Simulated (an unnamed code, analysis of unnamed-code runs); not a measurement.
# ScOF (P2_1/c): the host for defect calculations, part 2 of 2

Aim: the runs on the perfect crystal ScOF (P2_1/c) that a defect calculation needs first.

unnamed code; plane-wave PAW DFT, PBEsol; relaxation of the defect-free supercell from its symmetric sites (the session's first sound run).

So far: The starting structure; Defect free supercell relaxed from its symmetric sites.

## (3) Defect free supercell relaxed from displaced atoms

This step: plane-wave PAW DFT, PBEsol; relaxation of the defect-free supercell from random displacements, a test of the host's stability (unnamed code).

pristine.rattled/input.yaml, as its differences from pristine.symmetric/input.yaml of step 2:

```diff
@@ -57,6 +57,6 @@
   f_tol: 0.01
-  max_steps: 60
-  escape_saddle: false
+  max_steps: 120
+  random_displacement: { amplitude: 0.08, seed: 57 }
 checkpoint:
-  write: "../pristine.symmetric.run"
+  write: "../pristine.rattled.run"
   compress: false
```

On the command line:

```console
$ dft run input.yaml --threads 4 --pin off --max-ram 15073MiB --backend cpu --events-out ev --progress --plain --runs-dir out
```

Numbers of over 12 decimals in the logs are rounded to 6 here.

What it wrote:

```text
[...]
Crystal: 144 atoms, lattice volume = 1627.194 Å³
Basis set: ecut = 420 eV, 31801 PW (Γ), exchange–correlation on 160×200×144 points (8 copies of the dense FFT grid, shifted against one another)
Bands: 720, of which v1, the nominal top of the filled ones, is band 576 counted from 1 (575 counted from 0)
Symmetry: 1 space group operations
k-points: 1
[...]
SCF iter   1: F=—  HF=-166976.228307 eV  |F-HF|=—  |Δ(HF+E_count)|=         —  Δρ=1.68e-2  dr2=3.45e0  ethr=1.77e-3  ⟨swp⟩=4.0  Hψ=2561  notcnv=0  defer=65
[...]
SCF iter   9: F=-166975.364676 eV  HF=-166975.364676 eV  |F-HF|=8.80e-8  |Δ(HF+E_count)|=   1.60e-6  Δρ=5.40e-6  dr2=4.63e-7  ethr=2.17e-10  ⟨swp⟩=3.0  Hψ=1636  notcnv=0
SCF 1 converged in 9 iterations: F = -166975.364676 eV  dr2 = 4.63e-7
[...]
relax step   1: F+E_penalty+E_count = -166975.36467584 eV  Δ(F+E_penalty+E_count) = +0.000e0 eV  max|allowed force component| = 2.066e0 eV/Å  Δτ_max = 0.0000 Å  (9 SCF iters, dr2 threshold 2.50e-6 eV, accepted)
[... the SCF cycles and remarks between the steps are left out from here to the last step ...]
relax step   2: F+E_penalty+E_count = -166979.29179702 eV  Δ(F+E_penalty+E_count) = -3.927e0 eV  max|allowed force component| = 9.655e-1 eV/Å  Δτ_max = 0.1203 Å  (7 SCF iters, dr2 threshold 1.00e-4 eV, accepted)
relax step   3: F+E_penalty+E_count = -166980.52143389 eV  Δ(F+E_penalty+E_count) = -1.230e0 eV  max|allowed force component| = 3.627e-2 eV/Å  Δτ_max = 0.0953 Å  (7 SCF iters, dr2 threshold 5.83e-5 eV, accepted)
relax step   4: F+E_penalty+E_count = -166980.52143523 eV  Δ(F+E_penalty+E_count) = -1.345e-6 eV  max|allowed force component| = 3.626e-2 eV/Å  Δτ_max = 0.0000 Å  (4 SCF iters, accepted)
SCF iter   1: F=—  HF=-166980.525261 eV  |F-HF|=—  |Δ(HF+E_count)|=         —  Δρ=7.67e-4  dr2=5.40e-3  ethr=6.28e-6  ⟨swp⟩=2.0  Hψ=1214  notcnv=0  defer=135
[...]
SCF iter   7: F=-166980.524678 eV  HF=-166980.524678 eV  |F-HF|=1.22e-8  |Δ(HF+E_count)|=   3.31e-8  Δρ=1.75e-6  dr2=3.80e-8  ethr=8.68e-12  ⟨swp⟩=3.0  Hψ=1684  notcnv=0
SCF 5 converged in 7 iterations: F = -166980.524678 eV  dr2 = 3.80e-8
relax step   5: F+E_penalty+E_count = -166980.52467826 eV  Δ(F+E_penalty+E_count) = -3.243e-3 eV  max|allowed force component| = 3.075e-3 eV/Å  Δτ_max = 0.0096 Å  (7 SCF iters, accepted)
SCF converged after 7 iterations
Free energy (F): -166980.524678 eV
[...]
Internal energy: -166980.524678 eV  (E = F + TS)
E sigma→0 (E₀):  -166980.524678 eV
Fermi energy:    9.692203 eV
[...]
--- Forces (eV/Å), atoms counted from 1 ---
  atom   1  Sc     0.00047128     0.00088122    -0.00020187
  atom   2  Sc    -0.00056714    -0.00176342    -0.00020745
  atom   3  Sc    -0.00130972     0.00074526    -0.00037234
  atom   4  Sc    -0.00144195     0.00149352    -0.00037485
  atom   5  Sc     0.00200950    -0.00090815    -0.00079235
  atom   6  Sc    -0.00034265    -0.00199249    -0.00067337
  atom   7  Sc     0.00060903    -0.00039188     0.00036198
  atom   8  Sc    -0.00024841     0.00307472    -0.00034353
  atom   9  Sc    -0.00028093     0.00055281     0.00010832
  atom  10  Sc    -0.00154496     0.00213004    -0.00080855
  atom  11  Sc    -0.00096547    -0.00018261     0.00087004
  atom  12  Sc     0.00063268    -0.00096568     0.00119063
  atom  13  O      0.00140635    -0.00156700    -0.00098617
  atom  14  O      0.00089908     0.00028725    -0.00032777
  atom  15  O     -0.00012311    -0.00018955     0.00028589
  atom  16  O      0.00132918     0.00098163    -0.00001572
  atom  17  O      0.00042014     0.00005487     0.00002572
  atom  18  O      0.00026322     0.00048349    -0.00056652
  atom  19  O      0.00039035     0.00019020     0.00020430
  atom  20  O     -0.00038742    -0.00036074     0.00070704
  atom  21  O     -0.00011625     0.00000614    -0.00072916
  atom  22  O      0.00007754    -0.00088913    -0.00078299
  atom  23  O     -0.00023947    -0.00045911     0.00026787
  atom  24  O     -0.00129877    -0.00151256    -0.00018933
  atom  25  F     -0.00127307    -0.00037683     0.00036403
  atom  26  F     -0.00071710    -0.00116874     0.00054712
  atom  27  F      0.00069040     0.00008055     0.00054723
  atom  28  F      0.00067253     0.00000423    -0.00137128
  atom  29  F      0.00122294    -0.00000212    -0.00021574
  atom  30  F      0.00196958    -0.00097829    -0.00032391
  atom  31  F     -0.00006681    -0.00105564    -0.00001995
  atom  32  F      0.00151238     0.00159265    -0.00069845
  atom  33  F      0.00127119     0.00071509     0.00061647
  atom  34  F     -0.00127990     0.00071366     0.00121599
  atom  35  F     -0.00005047    -0.00022490     0.00057843
  atom  36  F      0.00123701    -0.00028792     0.00108181
  atom  37  Sc     0.00044785    -0.00011401     0.00064657
  atom  38  Sc    -0.00168522    -0.00075598    -0.00012239
  atom  39  Sc    -0.00235280     0.00066846     0.00013450
  atom  40  Sc    -0.00093047     0.00147934    -0.00133096
  atom  41  Sc     0.00082180     0.00082328    -0.00080420
  atom  42  Sc    -0.00049834    -0.00009241    -0.00088452
  atom  43  Sc     0.00145599    -0.00045112     0.00017051
  atom  44  Sc     0.00087363     0.00273152    -0.00016872
  atom  45  Sc    -0.00027926     0.00010608    -0.00102568
  atom  46  Sc     0.00033481     0.00230434    -0.00026535
  atom  47  Sc    -0.00258031     0.00180789     0.00061294
  atom  48  Sc     0.00060865    -0.00089755     0.00074683
  atom  49  O     -0.00001567     0.00030623    -0.00022099
  atom  50  O     -0.00104153     0.00011342    -0.00120764
  atom  51  O      0.00098180    -0.00090826    -0.00019546
  atom  52  O      0.00000956     0.00167669     0.00042919
  atom  53  O     -0.00006494    -0.00005026     0.00071975
  atom  54  O     -0.00033622    -0.00008285     0.00049625
  atom  55  O     -0.00079905     0.00038762    -0.00014282
  atom  56  O      0.00025490    -0.00042749     0.00097040
  atom  57  O     -0.00002168    -0.00004882    -0.00036195
  atom  58  O      0.00018750    -0.00097448     0.00034459
  atom  59  O     -0.00104490    -0.00052836    -0.00017907
  atom  60  O     -0.00011937    -0.00084738    -0.00095648
  atom  61  F     -0.00041653    -0.00080581     0.00011836
  atom  62  F     -0.00070567    -0.00106593     0.00134987
  atom  63  F      0.00104071    -0.00041411     0.00032483
  atom  64  F     -0.00040288    -0.00022425    -0.00048919
  atom  65  F      0.00150731    -0.00086117    -0.00036287
  atom  66  F      0.00091518    -0.00188699     0.00103452
  atom  67  F     -0.00000429    -0.00002571    -0.00092775
  atom  68  F      0.00077900     0.00146269    -0.00070593
  atom  69  F      0.00163911     0.00096064     0.00090179
  atom  70  F     -0.00161797     0.00146522     0.00056705
  atom  71  F      0.00086435    -0.00030828     0.00074783
  atom  72  F      0.00132536    -0.00005705    -0.00017004
  atom  73  Sc    -0.00038782    -0.00080204    -0.00021749
  atom  74  Sc    -0.00087726     0.00152131     0.00060522
  atom  75  Sc     0.00045321    -0.00221321     0.00037068
  atom  76  Sc     0.00194369    -0.00272697    -0.00029275
  atom  77  Sc    -0.00070810    -0.00099446    -0.00071405
  atom  78  Sc     0.00074088     0.00077880    -0.00068024
  atom  79  Sc    -0.00074095     0.00011569    -0.00052717
  atom  80  Sc     0.00096854    -0.00141966     0.00027609
  atom  81  Sc     0.00248787    -0.00050882    -0.00005703
  atom  82  Sc    -0.00064191    -0.00178412     0.00055881
  atom  83  Sc     0.00007785     0.00027587     0.00134045
  atom  84  Sc    -0.00015401     0.00174396    -0.00089613
  atom  85  O     -0.00139387     0.00108704    -0.00098798
  atom  86  O     -0.00120709    -0.00073009     0.00164728
  atom  87  O     -0.00029704     0.00164372    -0.00024775
  atom  88  O      0.00108441    -0.00036253    -0.00006007
  atom  89  O      0.00019634     0.00086696     0.00027197
  atom  90  O     -0.00087347    -0.00010548     0.00149486
  atom  91  O     -0.00026152    -0.00096999    -0.00013131
  atom  92  O     -0.00017435     0.00103504     0.00090311
  atom  93  O      0.00080721    -0.00031321     0.00067561
  atom  94  O      0.00052968     0.00097820    -0.00096132
  atom  95  O      0.00042054    -0.00073664    -0.00147213
  atom  96  O      0.00034701     0.00001173    -0.00035467
  atom  97  F     -0.00047054     0.00007411     0.00063271
  atom  98  F      0.00022819     0.00112234     0.00032293
  atom  99  F     -0.00133329    -0.00191529    -0.00067981
  atom 100  F      0.00048023     0.00091485    -0.00071923
  atom 101  F     -0.00014383     0.00080291    -0.00025790
  atom 102  F     -0.00176674     0.00087716    -0.00047396
  atom 103  F      0.00157444     0.00056700     0.00034411
  atom 104  F     -0.00029807    -0.00034442     0.00068333
  atom 105  F     -0.00045941    -0.00040343    -0.00058213
  atom 106  F      0.00040280    -0.00064593     0.00098186
  atom 107  F     -0.00057358     0.00042010     0.00146899
  atom 108  F     -0.00113436     0.00148729    -0.00046144
  atom 109  Sc    -0.00008834    -0.00027716     0.00024289
  atom 110  Sc    -0.00153169     0.00221956    -0.00025735
  atom 111  Sc     0.00068989    -0.00192874     0.00030817
  atom 112  Sc     0.00151237    -0.00188919     0.00001269
  atom 113  Sc    -0.00113098    -0.00167991    -0.00002105
  atom 114  Sc     0.00065829     0.00086626     0.00025001
  atom 115  Sc     0.00005080     0.00101175     0.00009817
  atom 116  Sc     0.00044636    -0.00193174    -0.00027170
  atom 117  Sc     0.00221650    -0.00051016     0.00060378
  atom 118  Sc    -0.00049953    -0.00209633    -0.00024767
  atom 119  Sc     0.00029658    -0.00047429     0.00030675
  atom 120  Sc    -0.00131587     0.00114867    -0.00007572
  atom 121  O     -0.00041815     0.00070751    -0.00024203
  atom 122  O      0.00058165     0.00069125     0.00091838
  atom 123  O      0.00028250     0.00060750     0.00085092
  atom 124  O     -0.00046228    -0.00092516     0.00004740
  atom 125  O     -0.00004327     0.00134374     0.00012085
  atom 126  O      0.00155911     0.00040696     0.00004057
  atom 127  O      0.00118150    -0.00146773     0.00005170
  atom 128  O     -0.00094510     0.00077822    -0.00033320
  atom 129  O     -0.00060120    -0.00054977    -0.00061437
  atom 130  O     -0.00103778     0.00085097     0.00009054
  atom 131  O     -0.00001673    -0.00084987    -0.00070617
  atom 132  O     -0.00130786     0.00098726     0.00020239
  atom 133  F     -0.00053059    -0.00097989    -0.00035890
  atom 134  F      0.00060631     0.00190963     0.00029364
  atom 135  F     -0.00103887    -0.00041887     0.00012004
  atom 136  F      0.00012442    -0.00027876    -0.00018702
  atom 137  F      0.00049486     0.00033013    -0.00031867
  atom 138  F     -0.00200834     0.00020649     0.00020812
  atom 139  F      0.00044739     0.00129301    -0.00042625
  atom 140  F     -0.00027230    -0.00029426     0.00029255
  atom 141  F     -0.00009934    -0.00116639    -0.00079538
  atom 142  F     -0.00002008    -0.00070392    -0.00048408
  atom 143  F      0.00032242     0.00009757     0.00048196
  atom 144  F     -0.00078574     0.00044153    -0.00084156
  max |Σ_I F_I| component: 1.24e-4 eV/Å
--- Relaxed structure (5 steps of the walk, 5 accepted, 0 SCFs on fresh bases) ---
  F+E_penalty+E_count = -166980.52467826 eV   max|allowed force component| = 3.075e-3 eV/Å
  atoms:
    - { symbol: Sc, position: [0.054277, 0.208590, 0.144188] }
    - { symbol: Sc, position: [0.387616, 0.041926, 0.144166] }
    - { symbol: Sc, position: [0.720942, 0.375245, 0.144151] }
    - { symbol: Sc, position: [0.093128, 0.439174, 0.106214] }
    - { symbol: Sc, position: [0.426450, 0.272513, 0.106191] }
    - { symbol: Sc, position: [0.759800, 0.105842, 0.106203] }
    - { symbol: Sc, position: [0.278466, 0.124492, 0.356203] }
    - { symbol: Sc, position: [0.611783, 0.457802, 0.356187] }
    - { symbol: Sc, position: [0.945118, 0.291160, 0.356214] }
    - { symbol: Sc, position: [0.239613, 0.393895, 0.394190] }
    - { symbol: Sc, position: [0.572946, 0.227235, 0.394158] }
    - { symbol: Sc, position: [0.906283, 0.060580, 0.394165] }
    - { symbol: O, position: [0.096296, 0.324700, 0.006172] }
    - { symbol: O, position: [0.429623, 0.158023, 0.006144] }
    - { symbol: O, position: [0.762971, 0.491338, 0.006135] }
    - { symbol: O, position: [0.233917, 0.005876, 0.244234] }
    - { symbol: O, position: [0.567253, 0.339195, 0.244218] }
    - { symbol: O, position: [0.900586, 0.172534, 0.244254] }
    - { symbol: O, position: [0.236439, 0.008394, 0.494221] }
    - { symbol: O, position: [0.569762, 0.341713, 0.494202] }
    - { symbol: O, position: [0.903097, 0.175055, 0.494239] }
    - { symbol: O, position: [0.098806, 0.327213, 0.256160] }
    - { symbol: O, position: [0.432144, 0.160548, 0.256126] }
    - { symbol: O, position: [0.765502, 0.493866, 0.256132] }
    - { symbol: F, position: [0.089699, 0.118396, 0.329625] }
    - { symbol: F, position: [0.423035, 0.451727, 0.329635] }
    - { symbol: F, position: [0.756356, 0.285074, 0.329671] }
    - { symbol: F, position: [0.294404, 0.266021, 0.420754] }
    - { symbol: F, position: [0.627739, 0.099373, 0.420703] }
    - { symbol: F, position: [0.961103, 0.432731, 0.420684] }
    - { symbol: F, position: [0.243063, 0.214722, 0.170736] }
    - { symbol: F, position: [0.576354, 0.047997, 0.170723] }
    - { symbol: F, position: [0.909678, 0.381303, 0.170653] }
    - { symbol: F, position: [0.038332, 0.067041, 0.079631] }
    - { symbol: F, position: [0.371639, 0.400375, 0.079633] }
    - { symbol: F, position: [0.704930, 0.233679, 0.079676] }
    - { symbol: Sc, position: [0.054273, 0.208583, 0.644179] }
    - { symbol: Sc, position: [0.387618, 0.041894, 0.644172] }
    - { symbol: Sc, position: [0.720945, 0.375240, 0.644156] }
    - { symbol: Sc, position: [0.093118, 0.439159, 0.606217] }
    - { symbol: Sc, position: [0.426453, 0.272475, 0.606205] }
    - { symbol: Sc, position: [0.759788, 0.105821, 0.606211] }
    - { symbol: Sc, position: [0.278460, 0.124493, 0.856196] }
    - { symbol: Sc, position: [0.611781, 0.457805, 0.856183] }
    - { symbol: Sc, position: [0.945122, 0.291166, 0.856216] }
    - { symbol: Sc, position: [0.239599, 0.393912, 0.894180] }
    - { symbol: Sc, position: [0.572942, 0.227226, 0.894162] }
    - { symbol: Sc, position: [0.906297, 0.060585, 0.894166] }
    - { symbol: O, position: [0.096290, 0.324674, 0.506164] }
    - { symbol: O, position: [0.429650, 0.157996, 0.506157] }
    - { symbol: O, position: [0.762952, 0.491346, 0.506142] }
    - { symbol: O, position: [0.233923, 0.005856, 0.744238] }
    - { symbol: O, position: [0.567251, 0.339179, 0.744217] }
    - { symbol: O, position: [0.900585, 0.172531, 0.744248] }
    - { symbol: O, position: [0.236455, 0.008393, 0.994224] }
    - { symbol: O, position: [0.569758, 0.341725, 0.994199] }
    - { symbol: O, position: [0.903110, 0.175067, 0.994239] }
    - { symbol: O, position: [0.098802, 0.327216, 0.756146] }
    - { symbol: O, position: [0.432156, 0.160521, 0.756137] }
    - { symbol: O, position: [0.765485, 0.493868, 0.756131] }
    - { symbol: F, position: [0.089708, 0.118425, 0.829650] }
    - { symbol: F, position: [0.423032, 0.451732, 0.829612] }
    - { symbol: F, position: [0.756378, 0.285108, 0.829701] }
    - { symbol: F, position: [0.294430, 0.266056, 0.920705] }
    - { symbol: F, position: [0.627768, 0.099386, 0.920695] }
    - { symbol: F, position: [0.961175, 0.432772, 0.920604] }
    - { symbol: F, position: [0.243052, 0.214676, 0.670749] }
    - { symbol: F, position: [0.576366, 0.047959, 0.670730] }
    - { symbol: F, position: [0.909662, 0.381289, 0.670648] }
    - { symbol: F, position: [0.038310, 0.067021, 0.579656] }
    - { symbol: F, position: [0.371628, 0.400348, 0.579649] }
    - { symbol: F, position: [0.704914, 0.233657, 0.579720] }
    - { symbol: Sc, position: [0.054290, 0.708587, 0.144183] }
    - { symbol: Sc, position: [0.387615, 0.541912, 0.144154] }
    - { symbol: Sc, position: [0.720970, 0.875262, 0.144163] }
    - { symbol: Sc, position: [0.093141, 0.939178, 0.106198] }
    - { symbol: Sc, position: [0.426481, 0.772494, 0.106180] }
    - { symbol: Sc, position: [0.759799, 0.605820, 0.106206] }
    - { symbol: Sc, position: [0.278462, 0.624484, 0.356199] }
    - { symbol: Sc, position: [0.611783, 0.957824, 0.356181] }
    - { symbol: Sc, position: [0.945128, 0.791164, 0.356211] }
    - { symbol: Sc, position: [0.239616, 0.893909, 0.394167] }
    - { symbol: Sc, position: [0.572950, 0.727236, 0.394144] }
    - { symbol: Sc, position: [0.906271, 0.560575, 0.394179] }
    - { symbol: O, position: [0.096330, 0.824676, 0.006167] }
    - { symbol: O, position: [0.429666, 0.658007, 0.006121] }
    - { symbol: O, position: [0.762978, 0.991353, 0.006140] }
    - { symbol: O, position: [0.233930, 0.505858, 0.244245] }
    - { symbol: O, position: [0.567269, 0.839196, 0.244215] }
    - { symbol: O, position: [0.900596, 0.672529, 0.244238] }
    - { symbol: O, position: [0.236432, 0.508384, 0.494232] }
    - { symbol: O, position: [0.569766, 0.841715, 0.494192] }
    - { symbol: O, position: [0.903091, 0.675064, 0.494223] }
    - { symbol: O, position: [0.098809, 0.827216, 0.256146] }
    - { symbol: O, position: [0.432150, 0.660545, 0.256119] }
    - { symbol: O, position: [0.765480, 0.993889, 0.256122] }
    - { symbol: F, position: [0.089697, 0.618389, 0.329658] }
    - { symbol: F, position: [0.422997, 0.951700, 0.329627] }
    - { symbol: F, position: [0.756413, 0.785130, 0.329712] }
    - { symbol: F, position: [0.294400, 0.766022, 0.420716] }
    - { symbol: F, position: [0.627774, 0.599384, 0.420652] }
    - { symbol: F, position: [0.961132, 0.932721, 0.420688] }
    - { symbol: F, position: [0.243042, 0.714677, 0.170704] }
    - { symbol: F, position: [0.576373, 0.547969, 0.170668] }
    - { symbol: F, position: [0.909724, 0.881351, 0.170692] }
    - { symbol: F, position: [0.038294, 0.567020, 0.079675] }
    - { symbol: F, position: [0.371672, 0.900365, 0.079626] }
    - { symbol: F, position: [0.704951, 0.733651, 0.079733] }
    - { symbol: Sc, position: [0.054275, 0.708584, 0.644180] }
    - { symbol: Sc, position: [0.387611, 0.541895, 0.644163] }
    - { symbol: Sc, position: [0.720958, 0.875252, 0.644152] }
    - { symbol: Sc, position: [0.093133, 0.939167, 0.606204] }
    - { symbol: Sc, position: [0.426472, 0.772485, 0.606183] }
    - { symbol: Sc, position: [0.759777, 0.605823, 0.606201] }
    - { symbol: Sc, position: [0.278471, 0.624496, 0.856185] }
    - { symbol: Sc, position: [0.611808, 0.957817, 0.856193] }
    - { symbol: Sc, position: [0.945141, 0.791165, 0.856210] }
    - { symbol: Sc, position: [0.239636, 0.893909, 0.894177] }
    - { symbol: Sc, position: [0.572970, 0.727235, 0.894152] }
    - { symbol: Sc, position: [0.906283, 0.560581, 0.894163] }
    - { symbol: O, position: [0.096308, 0.824675, 0.506159] }
    - { symbol: O, position: [0.429633, 0.657998, 0.506122] }
    - { symbol: O, position: [0.762956, 0.991347, 0.506125] }
    - { symbol: O, position: [0.233933, 0.505860, 0.744243] }
    - { symbol: O, position: [0.567271, 0.839190, 0.744218] }
    - { symbol: O, position: [0.900568, 0.672535, 0.744239] }
    - { symbol: O, position: [0.236434, 0.508414, 0.994227] }
    - { symbol: O, position: [0.569807, 0.841717, 0.994212] }
    - { symbol: O, position: [0.903118, 0.675064, 0.994235] }
    - { symbol: O, position: [0.098824, 0.827200, 0.756142] }
    - { symbol: O, position: [0.432167, 0.660539, 0.756115] }
    - { symbol: O, position: [0.765504, 0.993865, 0.756128] }
    - { symbol: F, position: [0.089725, 0.618454, 0.829690] }
    - { symbol: F, position: [0.423015, 0.951697, 0.829633] }
    - { symbol: F, position: [0.756402, 0.785097, 0.829691] }
    - { symbol: F, position: [0.294475, 0.766054, 0.920688] }
    - { symbol: F, position: [0.627782, 0.599380, 0.920662] }
    - { symbol: F, position: [0.961171, 0.932736, 0.920668] }
    - { symbol: F, position: [0.243033, 0.714638, 0.670706] }
    - { symbol: F, position: [0.576368, 0.547973, 0.670664] }
    - { symbol: F, position: [0.909731, 0.881359, 0.670714] }
    - { symbol: F, position: [0.038283, 0.567011, 0.579720] }
    - { symbol: F, position: [0.371633, 0.900346, 0.579652] }
    - { symbol: F, position: [0.704946, 0.733669, 0.579718] }
```

Run time: 2.8 min. Hardware: 4 threads of Arm Neoverse V1, shared host; peak memory 3 GiB; 11 min of CPU time.

Relaxation path:

```csv
step,energy less that of the first step (eV),largest force component (eV/Å)
1,0.0000,2.0657
2,-3.9271,0.9655
3,-5.1568,0.0363
4,-5.1568,0.0363
5,-5.1600,0.0031
```

The relaxation ends 36 meV an atom lower than the displaced start, with a largest force component of 0.0031 eV/Å.

## (4) Results

| Item | Value |
| --- | --- |
| supercell relaxed in its symmetry less the displaced and relaxed one | 0.000 eV |

**Reading.** The energy fell by 5.160 eV from the randomly displaced start; the atoms end within 0.005 Å of the sites as typed, once the mean shift is taken out. The displaced cell ends within 0.01 eV of the symmetric one relaxed in its symmetry, so no lower structure shows in this supercell. All at zero temperature.

[Logs are printed without paths, hosts, clocks, repeated set-up lines and the standing remarks that a program may print on its own settings, such as how far it seeks lower states.]

[Hosts, paths, dates, database ids (printed as entryN), source tags and the programs' standing remarks are cut or masked in the printed files.]

[Runs of the host that timed out are not shown.]

[For some hosts the program warned that the k-mesh of the response run may be too coarse for force constants and the static dielectric constant; such warnings are not always shown.]
